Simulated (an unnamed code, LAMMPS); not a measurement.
**Glassy 68TiO2-32SiO2 (mol %) (84 atoms): from LDA to hybrid functionals**

Wanted: a ladder of functionals for glassy 68TiO2-32SiO2 (mol %) (84 atoms) at one geometry.

Calculated with the unnamed code; Kohn-Sham DFT, PBE, PAW (set soft_2), plane waves.

Most raw output is cut from this account.

### 1. Starting point

The cell holds 84 atoms: 19 Ti, 9 Si and 56 O. Cell: a = 10.481 Å, b = 10.481 Å, c = 10.481 Å, α = 90.0°, β = 90.0°, γ = 90.0°. 84 atoms (19 Ti, 9 Si, 56 O) placed at random at 3.07 g/cm³, melted at 4000 K for 10 ps at fixed volume with the Morse and Coulomb pair potential with partial charges (Pedone, Malavasi, Menziani, Cormack and Segre, J. Phys. Chem. B 110, 11780 (2006)). Quenched from 4000 K to 300 K at 10 K/ps and fixed volume, held 10 ps at zero pressure.

Limits known from the start: The quench rate of 10 K/ps is many orders above laboratory rates, so the cell is likely richer in defects and strain than a real sample. The network of bonds at the start is that of the classical potential that made the cell, and needn't be the one that DFT or experiment would give. Sampling is at Γ alone, for a cell whose shortest periodic width is 10 Å.

### 2. The classical run that made the cell

A classical potential supplies the starting structure, since it reaches far longer times than DFT.

This step: classical MD, Morse and Coulomb pair potential with partial charges (Pedone, Malavasi, Menziani, Cormack and Segre, J. Phys. Chem. B 110, 11780 (2006)) (LAMMPS 22 Jul 2025 - Update 4).

File in.lmp:

```
# melt-quench of Ti19Si9O56
units metal
atom_style charge
boundary p p p
region box block 0 10.3641 0 10.3641 0 10.3641
create_box 3 box
mass 1 47.8670   # Ti
mass 2 28.0850   # Si
mass 3 15.9990   # O
create_atoms 1 random 19 290670 NULL overlap 1.5 maxtry 2000
create_atoms 2 random 9 290677 NULL overlap 1.5 maxtry 2000
create_atoms 3 random 56 290684 NULL overlap 1.5 maxtry 2000
pair_style hybrid/overlay pedone 5.5 coul/long 8.0
pair_coeff * * coul/long
pair_coeff 1 3 pedone 0.024235 2.254703 2.708943 1   # Ti-O
pair_coeff 2 3 pedone 0.340554 2.006700 2.100000 1   # Si-O
pair_coeff 3 3 pedone 0.042395 1.379316 3.618701 22   # O-O
set type 1 charge 2.4
set type 2 charge 2.4
set type 3 charge -1.2
kspace_style pppm 1.0e-4
neigh_modify delay 0 every 1 check yes
thermo_style custom step time temp pe press density
thermo_modify norm yes
timestep 0.002
thermo 100
min_style cg
minimize 1e-4 1e-4 200 2000
reset_timestep 0
velocity all create 4000 290671 mom yes dist gaussian
fix lim all nve/limit 0.05
fix lan all langevin 4000 4000 0.2 290672 zero yes
thermo 500
run 1000 post no
# [... 7 lines left out ...]
fix md all nvt temp 4000 300 0.2
run 185000 post no
unfix md
thermo 1666
fix md all npt temp 300 300 0.2 iso 0 0 2
run 5000 post no
unfix md
write_dump all custom glass.dump id type xs ys zs modify sort id
```

Started as:

```sh
$ lmp -in in.lmp -log none -nocite
```

### 3. Plane-wave single point

The first run fixes the reference, at a cutoff of 420 eV.

File input.yaml:

```yaml
crystal:
  lattice:
    - [10.48081, 0.0, 0.0]
    - [0.0, 10.48081, 0.0]
    - [0.0, 0.0, 10.48081]
  atoms:
    - { symbol: Ti, position: [0.32624, 0.82516, 0.90412] }
    - { symbol: Ti, position: [0.69018, 0.02924, 0.10551] }
    - { symbol: Ti, position: [0.65011, 0.93212, 0.42322] }
    - { symbol: Ti, position: [0.6892, 0.67086, 0.57249] }
    - { symbol: Ti, position: [0.3782, 0.66264, 0.19406] }
    - { symbol: Ti, position: [0.0516, 0.42382, 0.32926] }
    - { symbol: Ti, position: [0.9964, 0.12947, 0.03487] }
    - { symbol: Ti, position: [0.20288, 0.1391, 0.3083] }
[... 72 atom lines left out ...]
    - { symbol: O, position: [0.09915, 0.10805, 0.17151] }
    - { symbol: O, position: [0.70817, 0.31911, 0.81012] }
    - { symbol: O, position: [0.17284, 0.86344, 0.83883] }
    - { symbol: O, position: [0.98486, 0.53747, 0.00354] }
kpoints:
  mp_grid: { grid: [1, 1, 1] }
hamiltonian:
  xc: pbe
scf:
  occupations: { method: gaussian, width: 0.025 }
output:
  forces: true
  stress: true
  populations: true
  dos:
    method: { smearing: { sigma: 0.08 } }
    de: 0.1
    projected: { site_lists: { O: [O], Si: [Si], Ti: [Ti] } }
  eigenvalues: true
  write_density: true
  write_potential: true
  volumetric_format: npy
```

Started as:

```sh
$ dft run input.yaml --threads 4 --pin off --max-ram 8192MiB --backend cpu --events-out ev --progress --plain --runs-dir out
```

Wall time 11 s (4 threads of Intel Xeon Platinum 8488C (Sapphire Rapids), shared host); peak memory 1.6 GiB; 42 s of CPU time.

Read from the output:

```yaml
free_energy: -85089.4384 eV
free_energy_per_atom: -1012.9695 eV/atom
scf_cycles: 12
pressure: 8.035 GPa
r_m_s_force_component: 1.13 eV/Å
longest_force: 4.934 eV/Å
fermi_energy: 5.813 eV
spacing_of_highest_filled_and_lowest_empty_level: 2.197 eV
spilling_of_the_projection: 0.005939
```

The r.m.s. force component of 1.1 eV/Å and the pressure of 8.0 GPa set the scale for the differences below.

### 4. Functional HSE06

HSE06 mixes in a quarter of exact exchange at short range, which counters self-interaction, at a higher cost.

This step: Kohn-Sham DFT, HSE06, PAW (set soft_2), plane waves (unnamed code).

Changes to input.yaml since step 3:

```diff
@@ -10,3 +10,3 @@
 hamiltonian:
-  xc: pbe
+  xc: hse06
 scf:
@@ -22,4 +22 @@
   eigenvalues: true
-  write_density: true
-  write_potential: true
-  volumetric_format: npy
```

It took 3.6 min on 4 threads; peak memory 3.9 GiB; 14 min of CPU time.

The program notes that the exchange threshold is loose for the stress and the SCF threshold is loose for the stress.

Forces differ from the reference by 145 meV/Å r.m.s., 13 % of their size; the pressure by -5.2 GPa and the gap by +1.5 eV. It took 3.6 min and 25 cycles; the reference's time can't be set against it, since the two runs asked for unlike analyses.

Read from the output:

```
free energy                                      : -85077.0412 eV
free energy per atom                             : -1012.8219 eV/atom
SCF cycles                                       : 25
pressure                                         : 2.789 GPa
r.m.s. force component                           : 1.105 eV/Å
longest force                                    : 4.934 eV/Å
Fermi energy                                     : 5.575 eV
gap (highest filled to lowest empty level) : 3.686 eV
spilling of the projection                       : 0.006391
```

Length of the force by element and coordination:

| element | coordination | atoms | mean length of the force (eV/Å) | spread | least | most |
| --- | --- | --- | --- | --- | --- | --- |
| O | all | 56 | 1.35 | 0.880 | 0.155 | 3.93 |
| O | 2 | 49 | 1.34 | 0.898 | 0.155 | 3.93 |
| O | 3 | 7 | 1.43 | 0.736 | 0.834 | 3.14 |
| Si | all | 9 | 2.75 | 0.822 | 1.41 | 4.65 |
| Ti | all | 19 | 1.90 | 0.994 | 0.594 | 4.93 |
| Ti | 4 | 12 | 2.07 | 1.08 | 1.19 | 4.93 |
| Ti | 5 | 7 | 1.62 | 0.751 | 0.594 | 3.11 |

Löwdin charges by element and coordination (they lack the spilled electrons, 0.046 e an atom on average):

| element | coordination | atoms | mean charge (e) | spread | least | most |
| --- | --- | --- | --- | --- | --- | --- |
| O | all | 56 | -0.738 | 0.0523 | -0.853 | -0.633 |
| O | 2 | 49 | -0.733 | 0.0533 | -0.853 | -0.633 |
| O | 3 | 7 | -0.772 | 0.0262 | -0.814 | -0.740 |
| Si | all | 9 | 1.77 | 0.0166 | 1.73 | 1.79 |
| Ti | all | 19 | 1.54 | 0.031 | 1.49 | 1.61 |
| Ti | 4 | 12 | 1.53 | 0.0256 | 1.49 | 1.57 |
| Ti | 5 | 7 | 1.56 | 0.0278 | 1.52 | 1.61 |

Density of states as counts of states in windows of 1 eV (from the Fermi level), total and the larger projections:

| from (eV) | to (eV) | total | O p | Ti d |
| --- | --- | --- | --- | --- |
| -10 | -9 | 11.6 | 7.7 | 0.9 |
| -9 | -8 | 6.2 | 4.5 | 0.6 |
| -8 | -7 | 46.5 | 34.2 | 5.8 |
| -7 | -6 | 58.8 | 43.7 | 11.7 |
| -6 | -5 | 65.5 | 53.7 | 8.9 |
| -5 | -4 | 68.5 | 60.7 | 5.3 |
| -4 | -3 | 57.7 | 53.9 | 2.4 |
| -3 | -2 | 14.9 | 14.1 | 0.4 |
| -2 | -1 | 2.0 | 1.8 | 0.1 |
| -1 | 1 | 0.0 | 0.0 | 0.0 |
| 1 | 2 | 4.9 | 0.4 | 4.4 |
| 2 | 3 | 43.8 | 4.1 | 36.7 |
| 3 | 4 | 51.5 | 7.2 | 39.1 |
| 4 | 5 | 43.9 | 8.2 | 29.7 |

The curve was stored every 0.100 eV, coarse against its broadening of 0.08 eV, so these counts are rough.

Between -26 and -10 eV lie 116 more states.

The stored curve holds about 448 of the 600 electrons; the rest, give or take the few that broadening carries across the Fermi level, lie in deeper levels below its range.

The levels nearest the highest filled one (over half full), pooled over k-points and spins:

| level less the highest filled one (eV) | occupation |
| --- | --- |
| -0.936 | 2 |
| -0.841 | 2 |
| -0.782 | 2 |
| -0.618 | 2 |
| -0.264 | 2 |
| 0 | 2 |
| 3.69 | 0 |
| 3.79 | 0 |
| 3.89 | 0 |
| 3.97 | 0 |
| 4.05 | 0 |
| 4.07 | 0 |

### 5. Functional r2SCAN (500 eV)

The meta-GGA r2SCAN uses the kinetic energy density as well as the density and its gradient. Besides, the cutoff goes from 420 to 500 eV.

This step: Kohn-Sham DFT, r2SCAN, PAW (set soft_2), plane waves (unnamed code).

Changes to input.yaml since step 4:

```diff
@@ -10,3 +10,3 @@
 hamiltonian:
-  xc: hse06
+  xc: r2scan
 scf:
```

The job ended after 30 s (4 threads; peak memory 3.3 GiB; 1.9 min of CPU time).

Forces differ from the reference by 103 meV/Å r.m.s., 9.1 % of their size; the pressure by -4.0 GPa and the gap by +0.31 eV. It took 30 s and 12 cycles; the reference's time can't be set against it, since the two runs asked for unlike analyses.

### 6. Functional LDA

LDA has no gradient correction and tends to overbind.

This step: Kohn-Sham DFT, LDA, PAW (set soft_2), plane waves (unnamed code).

Changes to input.yaml since step 5:

```diff
@@ -10,3 +10,3 @@
 hamiltonian:
-  xc: r2scan
+  xc: lda
 scf:
```

It took 11 s on 4 threads; peak memory 1.5 GiB; 39 s of CPU time.

Forces differ from the reference by 154 meV/Å r.m.s., 14 % of their size; the pressure by -8.2 GPa and the gap by -0.044 eV.

### 7. Functional PBE0

PBE0 mixes in a quarter of exact exchange at all ranges.

This step: Kohn-Sham DFT, PBE0, PAW (set soft_2), plane waves (unnamed code).

Changes to input.yaml since step 6:

```diff
@@ -10,3 +10,3 @@
 hamiltonian:
-  xc: lda
+  xc: pbe0
 scf:
```

Run time: 3.7 min. Hardware: 4 threads; peak memory 3.9 GiB; 14 min of CPU time.

Forces differ from the reference by 146 meV/Å r.m.s., 13 % of their size; the pressure by -5.3 GPa and the gap by +2.3 eV. It took 3.7 min and 25 cycles; the reference's time can't be set against it, since the two runs asked for unlike analyses.

### 8. Functional PBEsol

PBEsol restores the gradient expansion of exchange for slowly varying densities and usually gives shorter bonds in solids than PBE.

This step: Kohn-Sham DFT, PBEsol, PAW (set soft_2), plane waves (unnamed code).

Changes to input.yaml since step 7:

```diff
@@ -10,3 +10,3 @@
 hamiltonian:
-  xc: pbe0
+  xc: pbesol
 scf:
```

The job ended after 12 s (4 threads; peak memory 1.6 GiB).

Forces differ from the reference by 80 meV/Å r.m.s., 7.1 % of their size; the pressure by -3.9 GPa and the gap by -0.0051 eV.

### 9. Functional B3LYP

B3LYP mixes in a fifth of exact exchange at all ranges, with LYP correlation.

This step: Kohn-Sham DFT, B3LYP, PAW (set soft_2), plane waves (unnamed code).

Changes to input.yaml since step 8:

```diff
@@ -10,3 +10,3 @@
 hamiltonian:
-  xc: pbesol
+  xc: b3lyp
 scf:
```

It took 3.1 min on 4 threads; peak memory 3.9 GiB.

Forces differ from the reference by 122 meV/Å r.m.s., 11 % of their size; the pressure by -2.5 GPa and the gap by +1.8 eV. It took 3.1 min and 24 cycles; the reference's time can't be set against it, since the two runs asked for unlike analyses.

### 10. What each setting buys

Each row is set against the plane-wave reference (Kohn-Sham DFT, PBE, PAW (set soft_2), plane waves; r.m.s. force component 1.13 eV/Å). Times are for 4 threads of Intel Xeon Platinum 8488C (Sapphire Rapids), shared host. The reference's time includes grids, which some other runs skip.

| run | Δ force, r.m.s. (meV/Å) | share of r.m.s. force (%) | Δ pressure (GPa) | Δ gap (eV) | cycles | time | host memory (GiB) |
| --- | --- | --- | --- | --- | --- | --- | --- |
| reference | - | - | - | - | 12 | 11 s | 1.6 |
| functional HSE06 | 145 | 12.8 | -5.25 | 1.49 | 25 | 3.6 min | 3.9 |
| functional r2SCAN (500 eV) | 103 | 9.11 | -3.98 | 0.309 | 12 | 30 s | 3.3 |
| functional LDA | 154 | 13.7 | -8.24 | -0.0441 | 13 | 11 s | 1.5 |
| functional PBE0 | 146 | 13.0 | -5.34 | 2.26 | 25 | 3.7 min | 3.9 |
| functional PBEsol | 80.5 | 7.12 | -3.90 | -0.0051 | 13 | 12 s | 1.6 |
| functional B3LYP | 122 | 10.8 | -2.45 | 1.75 | 24 | 3.1 min | 3.9 |

### 11. The reference in detail

With the settings judged, the reference run is read for its physics.

Neighbours are counted within 2.64 Å (O-Ti), 2.12 Å (O-Si).

Length of the force by element and coordination:

| element | coordination | atoms | mean length of the force (eV/Å) | spread | least | most |
| --- | --- | --- | --- | --- | --- | --- |
| O | all | 56 | 1.46 | 0.920 | 0.159 | 4.03 |
| O | 2 | 49 | 1.46 | 0.942 | 0.159 | 4.03 |
| O | 3 | 7 | 1.52 | 0.754 | 0.820 | 3.27 |
| Si | all | 9 | 2.70 | 0.821 | 1.40 | 4.63 |
| Ti | all | 19 | 1.84 | 0.968 | 0.851 | 4.93 |
| Ti | 4 | 12 | 2.01 | 1.07 | 1.10 | 4.93 |
| Ti | 5 | 7 | 1.56 | 0.669 | 0.851 | 2.89 |

Löwdin charges by element and coordination (they lack the spilled electrons, 0.042 e an atom on average):

| element | coordination | atoms | mean charge (e) | spread | least | most |
| --- | --- | --- | --- | --- | --- | --- |
| O | all | 56 | -0.673 | 0.0634 | -0.816 | -0.557 |
| O | 2 | 49 | -0.668 | 0.0652 | -0.816 | -0.557 |
| O | 3 | 7 | -0.704 | 0.0364 | -0.759 | -0.658 |
| Si | all | 9 | 1.71 | 0.0165 | 1.67 | 1.73 |
| Ti | all | 19 | 1.36 | 0.0273 | 1.32 | 1.43 |
| Ti | 4 | 12 | 1.35 | 0.0232 | 1.32 | 1.39 |
| Ti | 5 | 7 | 1.38 | 0.0259 | 1.34 | 1.43 |

Density of states as counts of states in windows of 1 eV (from the Fermi level), total and the larger projections:

| from (eV) | to (eV) | total | O p | Ti d |
| --- | --- | --- | --- | --- |
| -14 | -10 | 0.0 | 0.0 | 0.0 |
| -10 | -9 | 2.2 | 1.4 | 0.1 |
| -9 | -8 | 9.8 | 6.3 | 0.7 |
| -8 | -7 | 7.0 | 4.7 | 0.6 |
| -7 | -6 | 42.9 | 31.3 | 5.1 |
| -6 | -5 | 57.4 | 41.3 | 12.5 |
| -5 | -4 | 72.2 | 57.7 | 11.1 |
| -4 | -3 | 73.3 | 64.2 | 6.3 |
| -3 | -2 | 57.4 | 53.3 | 2.6 |
| -2 | -1 | 13.7 | 12.9 | 0.5 |
| -1 | 0 | 0.0 | 0.0 | 0.0 |
| 0 | 1 | 0.3 | 0.0 | 0.3 |
| 1 | 2 | 38.0 | 4.1 | 31.9 |
| 2 | 3 | 54.3 | 8.2 | 41.4 |
| 3 | 4 | 47.5 | 9.5 | 32.2 |

The curve was stored every 0.100 eV, coarse against its broadening of 0.08 eV, so these counts are rough.

Between -26 and -14 eV lie 112 more states.

The stored curve holds about 448 of the 600 electrons; the rest, give or take the few that broadening carries across the Fermi level, lie in deeper levels below its range.

The levels nearest the highest filled one (over half full), pooled over k-points and spins:

| level less the highest filled one (eV) | occupation |
| --- | --- |
| -0.811 | 2 |
| -0.721 | 2 |
| -0.666 | 2 |
| -0.478 | 2 |
| -0.246 | 2 |
| 0 | 2 |
| 2.20 | 0 |
| 2.31 | 0 |
| 2.38 | 0 |
| 2.46 | 0 |
| 2.53 | 0 |
| 2.54 | 0 |

Valence density in the bc plane at fractional x = 0.681, with atoms of Ti and Si and O within 0.2 Å of it. It is the smooth field of the valence electrons, not physical close to the nuclei.

Ten even steps from '_' (0.0 e/Å³) to '@' (8.8 e/Å³), each cell a mean:
```
________________________::::..____________________::**##--
______________________..**@@**..__________________..----..
______________________..##@@**..____________________..____
________________::--::..::--::____________________..--::__
__::::..______..--++--..__________________________--++--__
..++##==..______..::..______________________........::..__
..--++::..________________________________..==**--________
____..____________________________________..++##--________
____________......__________________..::::..::::..________
____________::====..________________++@@##::______________
____________::====..______________..++@@%%::______________
______________....__________________..--::________________
________________________________________......______--==::
________________________________________--++==..__::**%%==
______________..________________________--++--..__..==++::
____________::==--..________::::..______......________..__
..__________::++==..______..++##==..________________..----
::__________........::..__..--++--..________________::****
..________________..----..____..____________________..====
....________________....________________________________..
##%%--________________....______________________________::
@@@@++______________..++++::____________________________--
====..______________::****::__________________________....
______________________::::..______________________..--==::
```
Columns run along b (10.5 Å), rows up along c (10.5 Å). Atoms in or near the plane, at fractional coordinates: Ti at (0.03, 0.11), Ti at (0.67, 0.57), Ti at (0.45, 0.90), Si at (0.67, 0.26), O at (0.41, 0.07), O at (0.93, 0.97), O at (0.79, 0.69), O at (0.52, 0.29), O at (0.07, 0.75), O at (0.96, 0.26).

(Part 1 of 2 ends here.)

[Logs are printed without paths, hosts, clocks, repeated set-up lines and the standing remarks that a program may print on its own settings, such as how far it seeks lower states.]

[Hosts, paths, dates, database ids (printed as entryN), source tags and the programs' standing remarks are cut or masked in the printed files.]
